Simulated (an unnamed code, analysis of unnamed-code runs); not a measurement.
# Charge state +1 of Al_H in AlH3 (R-3c), part 3 of 3

Wanted: the geometry of Al_H at charge +1 in AlH3 (R-3c), and the states that it brings. We take a cell of 64 host atoms with 1 H taken out and 1 Al put in.

unnamed code; plane-wave PAW DFT, r2SCAN; relaxation and single points of a defect supercell at fixed charge in a uniform background.

So far: Set-up; Geometry, r2SCAN; Levels and charges at this geometry.

### 4. A twin run

Level of this step: plane-wave PAW DFT, r2SCAN; relaxation of a defect supercell at fixed charge, one choice changed (unnamed code).

The first relaxation is repeated from undisplaced atoms, with a change in its input.

Input file qp1_M1.try0/input.yaml:

```yaml
crystal:
  lattice:
    - [2.21641367, 1.27964705, 3.92043063]
    - [-2.21641367, 1.27964705, 3.92043063]
    - [0.0, -2.55929405, 3.92043065]
  atoms:
    - { symbol: Al, position: [0.5, 0.5, 0.5] }
    - { symbol: Al, position: [0.0, 0.0, 0.0] }
    - { symbol: H, position: [0.37732822, 0.75, 0.12267178] }
    - { symbol: H, position: [0.75, 0.12267178, 0.37732822] }
    - { symbol: H, position: [0.87732822, 0.62267178, 0.25] }
    - { symbol: H, position: [0.25, 0.87732822, 0.62267178] }
    - { symbol: H, position: [0.62267178, 0.25, 0.87732822] }
    - { symbol: H, position: [0.12267178, 0.37732822, 0.75] }
  supercell: [2, 2, 2]
  defects: [{ substitution: { at: 27, symbol: Al } }]
total_charge: 1
basis:
  ecutwfc: 500
  xc_grid: 2
hamiltonian:
  xc: r2scan
kpoints:
  mp_grid: { grid: [1, 1, 1] }
magnetization:
  spin_polarized: true
  initial_magnetization: 1
  spin_locking: { lock_magnetization: hard }
scf:
  occupations: { method: fermi_dirac, width: 0.01 }
  max_iter: 100
output:
  forces: true
  charged_corrections:
    epsilon: [4.62, 4.62, 4.82]
    static_epsilon: [11.29, 11.29, 13.67]
    defect_position: [0.375, 0.55869, 0.69131]
relax:
  f_tol: 0.01
  max_steps: 40
  escape_saddle: false
```

The run is started by

```
$ dft run input.yaml --threads 4 --pin off --max-ram 7536MiB --backend cpu --events-out ev --progress --plain --runs-dir out
```

Numbers of over 12 decimals in the logs are rounded to 6 here.

The program printed:

```text
[...]
Crystal: 64 atoms, lattice volume = 533.723 Å³
Basis set: ecut = 500 eV, 13541 PW (Γ), exchange–correlation on 144×144×144 points (8 copies of the dense FFT grid, shifted against one another)
Bands: 113, of which v1, the nominal top of the filled ones, is band 49 counted from 1 (48 counted from 0)
Symmetry: 2 space group operations
[...]
k-points: 1
[...]
Starting moments: Σ|m| = 1 μB on 64 of 64 sites
[...]
SCF iter   1: F=—  HF=-9931.267842 eV  |F-HF|=—  |Δ(HF+E_count)|=         —  Δρ=4.57e-2 (↑4.52e-2 ↓4.57e-2)  dr2=3.33e1  dr2_τ=9.39e-2  dr2_m=5.79e-2  M=1.000 μB ∫|m|=1.021 μB  β_m=1.20  ethr=3.10e-3  ⟨swp⟩=6.0  Hψ=1142  notcnv=0  defer=88
[...]
SCF iter  11: F=-9927.236760 eV  HF=-9927.236760 eV  |F-HF|=9.51e-8  |Δ(HF+E_count)|=   1.17e-6  Δρ=4.28e-6 (↑4.28e-6 ↓3.63e-6)  dr2=2.57e-7  dr2_τ=2.88e-9  dr2_m=5.50e-9  M=1.000 μB ∫|m|=1.231 μB  ethr=1.21e-9  ⟨swp⟩=4.0  Hψ=477  notcnv=0
SCF 1 converged in 11 iterations: F = -9927.236760 eV  dr2 = 2.57e-7
[...]
relax step   1: F+E_penalty+E_count = -9927.23675993 eV  Δ(F+E_penalty+E_count) = +0.000e0 eV  max|allowed force component| = 1.861e1 eV/Å  Δτ_max = 0.0000 Å  (11 SCF iters, dr2 threshold 2.50e-6 eV, accepted)
[...]
relax step   2: F+E_penalty+E_count = -9934.70630919 eV  Δ(F+E_penalty+E_count) = -7.470e0 eV  max|allowed force component| = 7.635e0 eV/Å  Δτ_max = 0.1999 Å  (6 SCF iters, dr2 threshold 1.00e-4 eV, accepted)
[...]
relax step   5: F+E_penalty+E_count = -9939.56479730 eV  Δ(F+E_penalty+E_count) = -7.747e-1 eV  max|allowed force component| = 1.967e0 eV/Å  Δτ_max = 0.1982 Å  (8 SCF iters, dr2 threshold 1.00e-4 eV, accepted)
[...]
relax step  10: F+E_penalty+E_count = -9940.86256163 eV  Δ(F+E_penalty+E_count) = -2.372e-2 eV  max|allowed force component| = 2.350e-2 eV/Å  Δτ_max = 0.0425 Å  (10 SCF iters, accepted)
[...]
relax step  11: F+E_penalty+E_count = -9940.86357478 eV  Δ(F+E_penalty+E_count) = -1.013e-3 eV  max|allowed force component| = 6.116e-3 eV/Å  Δτ_max = 0.0091 Å  (8 SCF iters, accepted)
NSCF: frozen V_eff on 1 k-points
[...]
SCF 12 converged in 2 iterations: F = -9940.863575 eV  dr2 = 1.43e-9
[...]
SCF converged after 2 iterations
[...]
Magnetization: 1.0000 μB (49.0000 up, 48.0000 down)
Absolute magnetization: 1.2320 μB (∫|ρ↑−ρ↓|, with the PAW one-centre terms)
[...]
Per-site moments (μB) at R_I (Å): [(0.013029, 0.687470), (0.011992, 0.703047), (0.000805258, 0.711117), [... 61 left out ...]
Free energy (F): -9940.863575 eV
[...]
Internal energy: -9940.863575 eV  (E = F + TS)
E sigma→0 (E₀):  -9940.863575 eV
Fermi energy:    4.134368 (↑ 4.492442, ↓ 3.233590) eV
[...]
--- Forces (eV/Å), atoms counted from 1 ---
  atom   1  Al     0.00436841     0.00105363     0.00109941
  atom   2  Al     0.00032302     0.00057833     0.00082061
  [... 10 atoms left out ...]
  atom  13  H      0.00090192     0.00018688     0.00434139
  [... 9 atoms left out ...]
  atom  23  H      0.00074625    -0.00053181     0.00048443
  [... 1 atom left out ...]
  atom  25  Al     0.00442254    -0.00325504     0.00187520
  [... 1 atom left out ...]
  atom  27  H      0.00003160     0.00203247    -0.00060195
  atom  28  Al    -0.00049934     0.00086489    -0.00000000
  atom  29  H      0.00008743    -0.00091217    -0.00048443
  [... 1 atom left out ...]
  atom  31  H     -0.00061280    -0.00068765    -0.00434139
  atom  32  H     -0.00142799     0.00233006     0.00178929
  [... 10 atoms left out ...]
  atom  43  H     -0.00130389     0.00240171    -0.00178929
  [... 14 atoms left out ...]
  atom  58  Al     0.00060767    -0.00545755    -0.00187520
  [... 6 atoms left out ...]
  max |Σ_I F_I| component: 4.83e-5 eV/Å
[...]
--- Band table (eV) ---
[...]
--- Relaxed structure (11 steps of the walk, 10 accepted, 0 SCFs on fresh bases) ---
  F+E_penalty+E_count = -9940.86357478 eV   max|allowed force component| = 6.116e-3 eV/Å
  atoms:
    - { symbol: Al, position: [0.253971, 0.241177, 0.265159] }
    - { symbol: Al, position: [0.000462, 0.000848, -0.000564] }
    [... 10 atoms left out ...]
    - { symbol: H, position: [0.440906, 0.309693, 0.633646] }
    [... 9 atoms left out ...]
    - { symbol: H, position: [0.301954, 0.629814, 0.446291] }
    [... 1 atom left out ...]
    - { symbol: Al, position: [0.248427, 0.765235, 0.736874] }
    [... 1 atom left out ...]
    - { symbol: H, position: [0.195924, 0.878151, 0.546705] }
    - { symbol: Al, position: [0.375000, 0.410850, 0.839150] }
    - { symbol: H, position: [0.448046, 0.803709, 0.620186] }
    [... 1 atom left out ...]
    - { symbol: H, position: [0.309094, 0.616354, 0.940307] }
    - { symbol: H, position: [0.060434, 0.690066, 0.874362] }
    [... 10 atoms left out ...]
    - { symbol: H, position: [0.689566, 0.375638, 0.559934] }
    [... 14 atoms left out ...]
    - { symbol: Al, position: [0.501573, 0.513126, 0.484765] }
    [... 6 atoms left out ...]
```

It took 89 s on 4 threads of Arm Neoverse V2, shared host; peak memory 1.1 GiB.

The change under test: symmetric start. Keys that steer the run, such as step limits, occupations and the start, can differ too, as the input shows.

Step by step:

| step | energy less that of the first step (eV) | largest force component (eV/Å) |
| --- | --- | --- |
| 1 | 0.0000 | 18.6148 |
| 2 | -7.4695 | 7.6350 |
| 3 | -10.4230 | 3.5780 |
| 4 | -11.5533 | 2.6165 |
| 5 | -12.3280 | 1.9672 |
| 6 | -12.8830 | 1.3784 |
| 7 | -13.3211 | 0.6262 |
| 8 | -13.6021 | 0.1850 |
| 9 | -13.5680 | 0.2955 |
| 10 | -13.6258 | 0.0235 |
| 11 | -13.6268 | 0.0061 |

Relaxation step 9 was tried and not accepted.

The run keeps the 2 symmetry operations that it works with, so distortions that break them were not tested.

The atoms that moved most (Å):

```csv
atom,dx,dy,dz,length
Al28,0.667,-1.155,0.000,1.334
H14,0.095,0.042,0.164,0.194
H46,-0.084,-0.062,-0.164,0.194
Al18,-0.163,-0.017,-0.063,0.175
Al41,0.096,0.132,0.063,0.175
Al34,0.050,-0.094,-0.081,0.134
Al1,0.057,-0.090,0.081,0.134
H45,0.086,0.073,0.060,0.128
```

With the change (symmetric start) the relaxation ends 0.255 eV above the first.

From the caveats of place-levels on the r2SCAN run of this state at a 2×2×2 shifted mesh, each cut to its opening words:

- charge +1 (1 μB): it parts from the run at its places by a charge that spreads by about 2.4 Å along one vector (1.3 Å or more is wide), by its potential at epsilon [4.62, 4.62, [...]
- charge +1 (1 μB): a band-filling correction moves a carrier to the host's band edge, which changes its energy by -0.208 eV
- charge +1 (1 μB): its alignment with the host at atomic sites is doubtful: the cell is too small to show whether the defect's potential has decayed: take a larger one
- charge +1 (1 μB): its alignment with the host at atomic sites is doubtful: the bonds of the host's hydrogens, which are not read, differ in the charged cell from the host's by [...]
- charge +1 (1 μB): the host's ions (past the first shell or, of a walk that freed a part, those that it held) aren't shown at rest: they stand up to 0.296 Å off their sites, 0.84 [...]
- charge +1 (1 μB): the far atoms show a dipole or second moment of the defect's charge, for which the correction takes or leaves out 0.144 eV: further moments aren't read, and [...]
- charge +1 (1 μB): its sublattices stand up to 0.0305 Å off the host's, which by the two runs' forces adds about +0.04 eV to its energy against the host's, and moves the band [...]
- charge +1 (1 μB): its moments are held at its close (magnetization.spin_locking), by a field of 0.119 eV a Bohr magneton, and its energy and levels are of the state that this [...]
- charge +1 (1 μB): flagged: stability check not made

The relaxation ends 213 meV an atom lower, with a largest force component of 0.0061 eV/Å.

### 5. What came out

| Property | Result |
| --- | --- |
| charge | +1 |
| total moment | 1.00 μB, locked in the input |
| energy gained in the first finished relaxation of this state as set up | 14.37 eV, from the randomly displaced start |
| largest displacement from the ideal sites | 1.55 Å |
| neighbours of Al28 | H 1.76, H 1.77, H 1.79, H 1.82, H 1.91, Al 2.57 Å |
| move of Al28 off its site | 1.55 Å |
| states at the filling edge | highest filled above lowest empty |

**Reading.** At charge +1 the cell relaxes by 14.37 eV from its start (a figure that depends in part on that start) in its first finished relaxation; after the last one (r2SCAN) atoms stand up to 1.55 Å from the ideal sites. place-levels (r2SCAN) holds charge +1 at 1 μB, and puts (+2/+1) at 3.08 eV (with band filling) above the valence top, with a gap of 3.04 eV. The energy fell by 14.368 eV from the randomly displaced start; against the sites as typed, Al28 ends farthest off, by 1.55 Å, once the mean shift is taken out. Al28 ends 1.55 Å from where it was put, so the defect's name tells the start alone. Against a neutral run at the same places, place-levels reads the difference in charge as wide (2.40 Å where it is widest against the cell, wide from 1.26 Å); the carrier so read can be that of either run. Under r2SCAN at a 2×2×2 shifted mesh, the highest filled level lies above the lowest empty one, over k-points or spin channels, under a smearing of 0.01 eV. Under r2SCAN at a 2×2×2 shifted mesh, the place-levels run that reads this state adds a band-filling term of -0.21 eV, which it does where it finds carriers beyond a band edge of the host. Under r2SCAN the spin or a carrier reads as spread out; as far as it is, those hyperfine couplings shrink as the cell grows and aren't those of a centre alone. With the change (symmetric start) the relaxation ends 0.255 eV above the first. Keep in mind: the images are only 8.9 Å apart; r2SCAN makes the gap too small and tends to spread out bound carriers; force components of up to 0.17 eV/Å remain in a run at the final settings.

[Logs are printed without paths, hosts, clocks, repeated set-up lines and the standing remarks that a program may print on its own settings, such as how far it seeks lower states.]

[Hosts, paths, dates, database ids (printed as entryN), source tags and the programs' standing remarks are cut or masked in the printed files.]

[A defect's name tells the site on which it was built; relaxed atoms can leave that site.]

[For some hosts the program warned that the k-mesh of the response run may be too coarse for force constants and the static dielectric constant; such warnings are not shown here.]
